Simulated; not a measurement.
# Sn_Si (−1) in a 108-atom cell of SiC (P6_3mc), part 2 of 2

One charge state (−1) of a substitutional impurity in SiC (P6_3mc), run in a cell of 108 host atoms with 1 Si taken out and 1 Sn put in.

Plane-wave PAW DFT, r2SCAN; relaxation and single points of a defect supercell at fixed charge in a uniform background.

So far: Set-up; Relaxing the atoms, r2SCAN.

## Step 2: Relaxing the atoms, r2SCAN (continued)

Level of this step: plane-wave PAW DFT, r2SCAN; relaxation of all atoms of a defect supercell at fixed charge in a uniform background; PAW set soft_1.

Step by step:

| step | energy less that of the first step (eV) | largest force component (eV/Å) |
| --- | --- | --- |
| 1 | 0.0000 | 8.9250 |
| 2 | -5.3568 | 1.7508 |
| 3 | -6.3445 | 0.1859 |
| 4 | -6.3468 | 0.2386 |
| 5 | -6.3559 | 0.0162 |
| 6 | -6.3559 | 0.0161 |

The atoms that moved most (Å, from the sites as typed, ahead of the random displacement, the mean shift of all atoms taken out):

| atom | dx | dy | dz | length |
| --- | --- | --- | --- | --- |
| C104 | -0.018 | 0.009 | -0.202 | 0.203 |
| C59 | -0.012 | -0.179 | 0.071 | 0.193 |
| C107 | 0.148 | 0.097 | 0.071 | 0.191 |
| C71 | -0.149 | 0.087 | 0.072 | 0.187 |
| Si62 | -0.032 | 0.017 | -0.055 | 0.065 |
| Si50 | -0.016 | -0.013 | -0.053 | 0.057 |
| Si98 | 0.001 | 0.017 | -0.053 | 0.056 |
| Si99 | 0.032 | 0.015 | 0.038 | 0.052 |

The largest force component ends at 0.0161 eV/Å, within the tolerance of 0.02 eV/Å. The energy fell by 6.36 eV, counted from the randomly displaced start.

Neighbours of Sn101 at the end:

| atom | distance (Å) |
| --- | --- |
| C71 | 2.074 |
| C59 | 2.081 |
| C107 | 2.082 |
| C104 | 2.088 |
| Si89 | 3.104 |
| Si29 | 3.105 |
| Si53 | 3.109 |
| Si5 | 3.110 |
| Si65 | 3.112 |
| Si77 | 3.113 |
| Si98 | 3.127 |
| Si50 | 3.127 |
| Si63 | 3.133 |
| Si51 | 3.140 |
| Si62 | 3.140 |
| Si99 | 3.143 |

## Step 3: Levels and charges at this geometry

The relaxed structure is kept and the sampling changed to a 2×2×2 shifted mesh. This run also reports how far each state near the gap is spread, and the spin density at the nuclei.

The sampling is now a 2×2×2 shifted mesh.

The input, qm1_M1.point/input.yaml:

```yaml
crystal:
  checkpoint: "../qm1_M1.relax.run"
  host: checkpoint
total_charge: -1
basis:
  ecutwfc: 500
  xc_grid: 2
hamiltonian:
  xc: r2scan
  pseudopotentials: { kind: paw, paw: { folder: soft_1 } }
kpoints:
  mp_grid: { grid: [2, 2, 2], shift: [0.5, 0.5, 0.5] }
magnetization:
  spin_polarized: true
  initial_magnetization: 1
  spin_locking: { lock_magnetization: hard }
scf:
  occupations: { method: fermi_dirac, width: 0.01 }
  max_iter: 80
output:
  forces: true
  eigenvalues: true
  charged_corrections:
    epsilon: [7.09, 7.09, 7.35]
    static_epsilon: [10.43, 10.43, 10.95]
    defect_position: [0.666667, 0.666667, 0.499722]
  eigenstates: { localisation: true }
  populations: true
  efg: {}
  band_densities: [{ bands: [v1, v1] }, { bands: [c1, c1] }]
  write_density: true
  write_potential: true
  volumetric_format: npy
  elf: true
checkpoint:
  read: "../qm1_M1.relax.run"
  write: "../qm1_M1.point.run"
  compress: false
  write_wavefunctions: false
  write_every: 100000
```

On the command line:

```bash
$ dft run input.yaml --threads 4 --pin off --max-ram 15073MiB --backend cpu --events-out ev --progress --plain --runs-dir out
```

Numbers of over 12 decimals in the logs are rounded to 6 here.

What it wrote:

```text
[...]
crystal.checkpoint: the structure is that of <dir>, a `relax` run, at its step 6: its result, under r2scan at a charge of -1 e; 108 atoms read, 0 with a starting moment; crystal.structure_sha256 for this input is
Sn: output.efg is read without spin–orbit coupling, which moves field gradients at and beside such atoms by some per cent and up to a factor of two; PAW files take it under magnetization.noncollinear and magnetization.spin_orbit
[...]
Crystal: 108 atoms, lattice volume = 1116.095 Å³
Basis set: ecut = 500 eV, 28399 PW (Γ), exchange–correlation on 144×144×240 points (8 copies of the dense FFT grid, shifted against one another)
Bands: 330, of which v1, the nominal top of the filled ones, is band 222 counted from 1 (221 counted from 0)
Symmetry: 1 space group operations
[...]
k-points: 4 of 8 (time reversal used)
[...]
Stability of the state it starts from, as read at its close in the collinear treatment: not read, because the mixer in use, unlike msr1, does not test its closes by its own steps (another_mixer); its run was given moments
Starting moments: Σ|m| = 1 μB on 108 of 108 sites; this step starts from the density that it was given
[...]
SCF iter   1: F=—  HF=-53516.145627 eV  |F-HF|=—  |Δ(HF+E_count)|=         —  Δρ=1.53e-3 (↑1.47e-3 ↓1.53e-3)  dr2=7.10e-2  dr2_τ=1.13e-3  dr2_m=1.76e-3  M=1.000 μB ∫|m|=1.070 μB  β_m=1.20  ethr=1.64e-5  ⟨swp⟩=9.5  Hψ=19591  notcnv=0
[...]
spin=Collinear: Kerker preconditioning applied to the charge; magnetization (m = ρ↑ − ρ↓) channel mixes plain (no charge-response kernel on spin).
SCF iter   2: F=—  HF=-53516.158533 eV  |F-HF|=—  |Δ(HF+E_count)|=   1.29e-2  Δρ=1.09e-3 (↑1.06e-3 ↓1.09e-3)  dr2=4.06e-2  dr2_τ=1.17e-4  dr2_m=1.29e-4  M=1.000 μB ∫|m|=1.078 μB  β_m=1.20  ethr=1.60e-5  ⟨swp⟩=5.8  Hψ=4731  notcnv=0  defer=3  κ⁻¹=1.0e0(r=1)
[...]
SCF iter  12: F=-53516.161050 eV  HF=-53516.161050 eV  |F-HF|=1.14e-9  |Δ(HF+E_count)|=   5.17e-9  Δρ=5.54e-7 (↑5.48e-7 ↓5.54e-7)  dr2=8.52e-9  dr2_τ=4.67e-11  dr2_m=2.35e-10  M=1.000 μB ∫|m|=1.090 μB  ethr=6.40e-12  ⟨swp⟩=7.0  Hψ=12574  notcnv=0
SCF 1 converged in 12 iterations: F = -53516.161050 eV  dr2 = 8.52e-9
[...]
this state was not tested for a lower state beside it, because the mixer in use, unlike msr1, does not test its closes by its own steps (another_mixer; see scf.mixing.algorithm and scf.lower_state_search)
SCF converged after 12 iterations
Magnetization: 1.0000 μB (222.0000 up, 221.0000 down)
Absolute magnetization: 1.0946 μB (∫|ρ↑−ρ↓|, with the PAW one-centre terms)
[...]
Per-site moments (μB) at R_I (Å): [(0.00196666, 0.775925), (0.00213834, 0.776157), (0.00281726, 0.776564), [... 105 left out ...]
Free energy (F): -53516.161050 eV
[...]
Internal energy: -53516.156209 eV  (E = F + TS)
E sigma→0 (E₀):  -53516.158629 eV
Entropy (-TS):   -0.004841 eV (-0.045 meV/atom)
Fermi energy:    12.269840 (↑ 12.315522, ↓ 10.887252) eV
[...]
--- Forces (eV/Å), atoms counted from 1 ---
  atom   1  Si     0.03923999    -0.02387883     0.03703711
  atom   2  Si    -0.00441154    -0.00848055     0.00389807
  [... 2 atoms left out ...]
  atom   5  Si     0.08514994    -0.00404207     0.08722074
  [... 23 atoms left out ...]
  atom  29  Si    -0.01285108    -0.00811204     0.02801523
  [... 23 atoms left out ...]
  atom  53  Si     0.04404496    -0.07944070     0.08747206
  [... 5 atoms left out ...]
  atom  59  C      0.10735583     0.10199020     0.02441628
  [... 11 atoms left out ...]
  atom  71  C     -0.12983251     0.05220257    -0.06454093
  [... 5 atoms left out ...]
  atom  77  Si     0.06140585    -0.06488094     0.13114300
  [... 11 atoms left out ...]
  atom  89  Si     0.00011137     0.00784902     0.02889961
  [... 11 atoms left out ...]
  atom 101  Sn     0.06146205    -0.02339140     0.06103529
  [... 2 atoms left out ...]
  atom 104  C      0.09693962    -0.05673217    -0.08598983
  [... 2 atoms left out ...]
  atom 107  C     -0.03067701    -0.12455453     0.01635770
  [... 1 atom left out ...]
  max |Σ_I F_I| component: 5.09e-2 eV/Å
--- PAW observables at the nuclei: V_zz in 10²¹ V/m², potentials from the cell's mean, atoms counted from 1 ---
  [... 8 lines on atoms farther from the defect left out ...]
  atom   5  Si V_zz =    +0.730556   η = 0.7651   by run symmetry: allowed
            electrostatic potential = -1361.809362 V   contact ρ = 12850.692830 e/Å³   contact ρ_s (e/Å³): all electrons +0.007272, valence +0.007135
  [... 46 lines on atoms farther from the defect left out ...]
  atom  29  Si V_zz =    +0.803010   η = 0.4029   by run symmetry: allowed
[...]
atom  53  Si V_zz =    +0.728917   η = 0.7680   by run symmetry: allowed
[...]
atom  59  C  V_zz =    +0.752931   η = 0.1422   by run symmetry: allowed
[...]
atom  71  C  V_zz =    +0.699323   η = 0.1795   by run symmetry: allowed
[...]
atom  77  Si V_zz =    +0.770230   η = 0.4580   by run symmetry: allowed
[...]
atom  89  Si V_zz =    +0.799767   η = 0.3998   by run symmetry: allowed
[...]
atom 101  Sn V_zz =    -0.236813   η = 0.7042   by run symmetry: allowed
[...]
atom 104  C  V_zz =    +0.933779   η = 0.0198   by run symmetry: allowed
[...]
atom 107  C  V_zz =    +0.755773   η = 0.1252   by run symmetry: allowed
[...]
F Makov-Payne    = n/a  (the rows are of the electrons' constant alone; dft place-levels tells what screens the charge)
[...]
--- Band table (eV; the first three rows and the last of 8) ---
[...]
[... further k-points left out ...]
--- Löwdin populations: 108 sites ---
  site symbol       q [e]    m [muB]
     0     Si      2.9414     0.0084
     1     Si      2.9439     0.0095
  [... 2 atoms left out ...]
     4     Si      2.9504     0.0072
  [... 23 atoms left out ...]
    28     Si      2.9536     0.0107
  [... 23 atoms left out ...]
    52     Si      2.9504     0.0072
  [... 5 atoms left out ...]
    58      C      5.0266     0.0053
  [... 11 atoms left out ...]
    70      C      5.0273     0.0043
  [... 5 atoms left out ...]
    76     Si      2.9525     0.0108
  [... 11 atoms left out ...]
    88     Si      2.9535     0.0107
  [... 11 atoms left out ...]
   100     Sn     12.7824     0.0082
  [... 2 atoms left out ...]
   103      C      5.0241     0.0028
  [... 2 atoms left out ...]
   106      C      5.0266     0.0053
  [... 1 atom left out ...]
  spilling = 0.010234 (of n_electrons = 443.000000)
--- Band densities, each state counted as filled ---
  window                                       electrons  max residual (eV)  cut levels
  bands: [v1, v1]                    1.000000 + 1.000000             1.5e-4           0
  bands: [c1, c1]                    1.000000 + 1.000000             1.6e-4           0
```

The job ended after 10 min (4 threads of Arm Neoverse V1, shared host; peak memory 9.3 GiB; 40 min of CPU time).

The column dr2 measures how far the density is from self-consistency, as an energy; F and HF (Harris–Foulkes) agree once it is small.

Under r2SCAN at a 2×2×2 shifted mesh the largest force component on this structure is 0.20 eV/Å, so it isn't at rest in these settings.

From eigenstates.tsv, first k-point; energies on the run's zero. The participation number counts the atoms that a state is spread over, of 108; bands count from 0.

| spin | band | energy (eV) | occupation | participation | largest share on | share |
| --- | --- | --- | --- | --- | --- | --- |
| down | 215 | 8.858 | 1.00 | 67.2 | C8 | 0.04 |
| down | 216 | 8.965 | 1.00 | 66.3 | C71 | 0.03 |
| down | 217 | 9.078 | 1.00 | 74.7 | C43 | 0.03 |
| down | 218 | 9.107 | 1.00 | 71.3 | C104 | 0.03 |
| down | 219 | 9.211 | 1.00 | 62.1 | C71 | 0.05 |
| down | 220 | 9.328 | 1.00 | 74.8 | C71 | 0.03 |
| down | 221 | 12.378 | 0.00 | 100.4 | Si64 | 0.02 |
| down | 222 | 12.446 | 0.00 | 100.7 | Si100 | 0.02 |
| down | 223 | 12.681 | 0.00 | 97.1 | Si3 | 0.02 |
| down | 224 | 12.723 | 0.00 | 96.5 | Si15 | 0.02 |
| down | 225 | 12.999 | 0.00 | 105.6 | Si4 | 0.01 |
| up | 215 | 8.850 | 1.00 | 67.3 | C8 | 0.04 |
| up | 216 | 8.956 | 1.00 | 66.2 | C71 | 0.03 |
| up | 217 | 9.069 | 1.00 | 74.7 | C43 | 0.03 |
| up | 218 | 9.099 | 1.00 | 71.5 | C104 | 0.03 |
| up | 219 | 9.201 | 1.00 | 61.5 | C71 | 0.05 |
| up | 220 | 9.323 | 1.00 | 75.0 | C71 | 0.03 |
| up | 221 | 12.326 | 0.26 | 99.5 | Si64 | 0.02 |
| up | 222 | 12.402 | 0.00 | 100.0 | Si100 | 0.02 |
| up | 223 | 12.629 | 0.00 | 96.4 | Si3 | 0.02 |
| up | 224 | 12.679 | 0.00 | 95.7 | Si15 | 0.02 |
| up | 225 | 12.954 | 0.00 | 105.5 | Si4 | 0.01 |

Valence electrons by atom (Löwdin), nearest atoms first, with the excess over far atoms of the same element, which can also hold differences between inequivalent host sites (the log counts sites from 0):

| atom | distance from the centre (Å) | electrons | excess |
| --- | --- | --- | --- |
| Sn101 | 0.01 | 12.782 | - |
| C107 | 2.07 | 5.027 | 0.043 |
| C71 | 2.07 | 5.027 | 0.044 |
| C59 | 2.08 | 5.027 | 0.043 |
| C104 | 2.10 | 5.024 | 0.040 |
| Si29 | 3.10 | 2.954 | 0.002 |
| Si89 | 3.10 | 2.954 | 0.002 |
| Si5 | 3.10 | 2.950 | -0.001 |

The atoms' spheres hold 0.18 of the 1 μB, none over 0.01 μB.

Isotropic hyperfine couplings from the contact spin densities (Fermi contact term with core polarisation, no dipolar part), the largest:

| atom | isotope | distance from the centre (Å) | contact spin density (e/Å³) | A (MHz) |
| --- | --- | --- | --- | --- |
| C58 | 13C | 4.79 | 0.0964 | 16.1 |
| C106 | 13C | 4.79 | 0.0960 | 16.0 |
| C84 | 13C | 8.37 | 0.0931 | 15.5 |
| C24 | 13C | 8.37 | 0.0930 | 15.5 |
| C10 | 13C | 6.45 | 0.0880 | 14.7 |
| C81 | 13C | 5.65 | 0.0866 | 14.4 |
| C22 | 13C | 5.67 | 0.0865 | 14.4 |
| C21 | 13C | 5.66 | 0.0864 | 14.4 |
| C82 | 13C | 5.67 | 0.0863 | 14.4 |
| C71 | 13C | 2.07 | 0.0849 | 14.1 |

Valence density in the ac plane at fractional y = 0.667, through the centre, with atoms of Si and C and Sn within 0.45 Å of it. It is the smooth field of the valence electrons, not physical close to the nuclei.

Ten steps, logarithmic in the rise over the least value, from '0' (0.07 × 1e0 e/Å³) to '9' (9.26 × 1e0 e/Å³), each cell a mean:
```
22221222222221222222211222
54310124554210134543200234
65422245665322245665322356
55432345555432345555322355
32222222332222222322222222
00122210000122210000122100
00234321001244320001344310
01244431001344321002344320
00123210001222210001222210
00122211001122111111122110
22333332222333334553233332
12333332113333369996333332
22221222222211258986311222
54210124553210134543100234
65421245665321245554212356
55432345555432356665322355
32222222332222233433222223
00122210000122210001122100
00234321001234320001344310
01244431001344421012344320
00123210001223210001233210
00122211001122210001122110
22333332222333332223333322
12333333113333332123333332
```
Columns run along a (9.2 Å), rows up along c (15.1 Å). Atoms in or near the plane, at fractional coordinates: Si at (0.00, 0.50), Si at (0.00, 0.00), C at (0.00, 0.87), C at (0.00, 0.37), Si at (0.33, 0.50), Si at (0.33, 0.00), C at (0.33, 0.87), C at (0.33, 0.37), Sn at (0.67, 0.50), Si at (0.67, 0.00), C at (0.67, 0.87), C at (0.66, 0.36).

Electrostatic potential energy in the ac plane at fractional y = 0.667, through the centre, with atoms of Si and C and Sn within 0.45 Å of it. With pseudopotentials it is smooth inside the atoms' cores, unlike the true potential.

Ten even steps from '_' (-26 eV) to '@' (13 eV), each cell a mean:
```
::..++%%@@@@**::....::##@@@@%%++..::..--%%@@@@##--..
++##%%@@@@@@@@##++++##@@@@@@@@%%##++**%%@@@@@@@@%%**
__::##@@%%@@%%--____--%%@@%%@@##..____++%%%%%%%%++__
..--####**##%%++....++%%##**####--..::**##****%%**::
@@@@%%######%%@@@@@@@@%%####%%@@@@@@@@@@%%####%%@@@@
@@@@@@@@@@@@@@@@@@@@@@@@@@@@@@@@@@@@@@@@@@@@@@@@@@@@
@@@@@@%%%%%%@@@@@@@@@@@@%%%%%%@@@@@@@@@@@@%%%%@@@@@@
@@@@%%##**##%%@@@@@@@@%%##**##%%@@@@@@@@%%****##@@@@
@@@@%%%%####%%@@@@@@@@%%####%%%%@@@@@@@@%%####%%@@@@
@@@@@@@@@@@@@@@@@@@@@@@@@@@@@@@@@@%%@@@@@@@@@@@@@@@@
==**%%@@@@@@%%**==++##%%@@@@%%**==--==**%%@@@@%%##++
==..==%%%%%%++..--::..##%%%%##::**%%##::**%%%%##::::
::..++%%@@%%**..::..::##@@@@##--==##++::**@@@@##--..
++##%%@@@@@@%%##++**%%@@@@@@@@%%**++++##@@@@@@@@%%**
__::%%@@%%@@%%--____==%%@@@@@@##--..--##@@@@@@%%++__
..==####**####==....++%%##**##**..__..**%%######**::
@@@@%%######%%@@@@@@@@%%####%%%%%%##%%%%%%####%%@@@@
@@@@@@@@@@@@@@@@@@@@@@@@@@@@@@@@@@@@@@@@@@@@@@@@@@@@
@@@@@@%%%%%%@@@@@@@@@@@@%%%%%%@@@@@@@@@@@@%%%%@@@@@@
@@@@%%##**##%%@@@@@@@@%%****##%%@@@@@@@@##****%%@@@@
@@@@%%######%%@@@@@@@@%%####%%%%@@@@@@@@%%####%%@@@@
@@@@@@@@@@@@@@@@@@@@@@@@@@@@@@@@@@@@@@@@@@@@@@@@@@@@
==**%%@@@@@@%%**====##%%@@@@@@%%**==++##%%@@@@%%##++
==..==%%@@%%++..----..**%%@@%%==..==..::##%%%%##::::
```
Columns run along a (9.2 Å; values clipped at the 3rd and 97th percentile), rows up along c (15.1 Å). Atoms in or near the plane, at fractional coordinates: Si at (0.00, 0.50), Si at (0.00, 0.00), C at (0.00, 0.87), C at (0.00, 0.37), Si at (0.33, 0.50), Si at (0.33, 0.00), C at (0.33, 0.87), C at (0.33, 0.37), Sn at (0.67, 0.50), Si at (0.67, 0.00), C at (0.67, 0.87), C at (0.66, 0.36).

ELF in the ac plane at fractional y = 0.667, through the centre, with atoms of Si and C and Sn within 0.45 Å of it. It is the smooth field of the valence electrons, not physical close to the nuclei.

Ten even steps from '0' (0.01) to '9' (0.90), each cell a mean:
```
54443344444433444544433444
99620158998410269997301379
36852477347743586358733785
47974698558964797469845896
55432345555433455555433455
00145420000245410001355310
01479851002689740003688620
02699962003799851014899841
01345531001355420002455320
01234421011333321111233321
24676664235666532222466663
34787884325776420001367763
54443444544432220002223344
99620158998410245554201479
37852587347742577567524784
48974698558854896259845886
55433345555433466666533455
00145420000245310001255310
01479851002588730002688620
02699962003799851014899841
01345531001355420002455420
01234321011344321012344311
24666665235666664236666653
34787885335887873336877863
```
Columns run along a (9.2 Å), rows up along c (15.1 Å). Atoms in or near the plane, at fractional coordinates: Si at (0.00, 0.50), Si at (0.00, 0.00), C at (0.00, 0.87), C at (0.00, 0.37), Si at (0.33, 0.50), Si at (0.33, 0.00), C at (0.33, 0.87), C at (0.33, 0.37), Sn at (0.67, 0.50), Si at (0.67, 0.00), C at (0.67, 0.87), C at (0.66, 0.36).

From the caveats of place-levels on the r2SCAN run of this state at a 2×2×2 shifted mesh, each cut to its opening words:

- charge −1 (1 μB): it parts from the run at its places by a charge that spreads by about 3.9 Å along one vector (1.4 Å or more is wide), by its potential at epsilon [7.09, 7.09, [...]
- charge −1 (1 μB): a band-filling correction moves a carrier to the host's band edge, which changes its energy by -0.364 eV
- charge −1 (1 μB): its alignment with the host at atomic sites is doubtful: the mean over the far sites moves by -0.0775 eV from their farther parts to their nearer, more than [...]
- charge −1 (1 μB): the host's ions (past the first shell or, of a walk that freed a part, those that it held) aren't shown at rest: they stand up to 0.062 Å off their sites, 1.80 [...]
- charge −1 (1 μB): its sublattices stand up to 0.0136 Å off the host's, which by the two runs' forces adds about +0.02 eV to its energy against the host's, and moves the band [...]
- charge −1 (1 μB): its moments are held at its close (magnetization.spin_locking), by a field of 0.046 eV a Bohr magneton, and its energy and levels are of the state that this [...]
- charge −1 (1 μB): flagged: stability check not made

## Step 4: Outcome

| Property | Result |
| --- | --- |
| charge | −1 |
| total moment | 1.00 μB, locked in the input |
| energy gained in the first finished relaxation of this state as set up | 6.36 eV, from the randomly displaced start |
| largest displacement from the ideal sites | 0.20 Å |
| neighbours of Sn101 | C 2.07, C 2.08, C 2.08, C 2.09, Si 3.10, Si 3.10, Si 3.11, Si 3.11, Si 3.11, Si 3.11, Si 3.13, Si 3.13, Si 3.13, Si 3.14 Å |
| move of Sn101 off its site | 0.01 Å |
| states at the filling edge | filled in part |

**Reading.** At charge −1 the cell relaxes by 6.36 eV from its start (a figure that depends in part on that start) in its first finished relaxation; after the last one (r2SCAN) atoms stand up to 0.20 Å from the ideal sites. place-levels (r2SCAN) holds charge −1 at 1 μB, and puts (0/−1) at 2.40 eV (with band filling) above the valence top, with a gap of 2.37 eV. The energy fell by 6.356 eV from the randomly displaced start; against the sites as typed, C104 ends farthest off, by 0.20 Å, once the mean shift is taken out. Against a neutral run at the same places, place-levels reads the difference in charge as wide (3.86 Å where it is widest against the cell, wide from 1.39 Å); the carrier so read can be that of either run. Under r2SCAN at a 2×2×2 shifted mesh, some levels at the filling edge are filled in part, under a smearing of 0.01 eV. Under r2SCAN at a 2×2×2 shifted mesh, the place-levels run that reads this state adds a band-filling term of -0.36 eV, which it does where it finds carriers beyond a band edge of the host. Under r2SCAN the spin or a carrier reads as spread out; as far as it is, those hyperfine couplings shrink as the cell grows and aren't those of a centre alone. What this leaves open: r2SCAN makes the gap too small and tends to spread out bound carriers; spin–orbit coupling, which can matter with heavy atoms, is left out; force components of up to 0.20 eV/Å remain in a run at the final settings.

[Logs are printed without paths, hosts, clocks, repeated set-up lines and the standing remarks that a program may print on its own settings, such as how far it seeks lower states.]

[Hosts, paths, dates, database ids (printed as entryN), source tags and the programs' standing remarks are cut or masked in the printed files.]

[A defect's name tells the site on which it was built; relaxed atoms can leave that site.]

[For some hosts the program warned that the k-mesh of the response run may be too coarse for force constants and the static dielectric constant; such warnings are not shown here.]
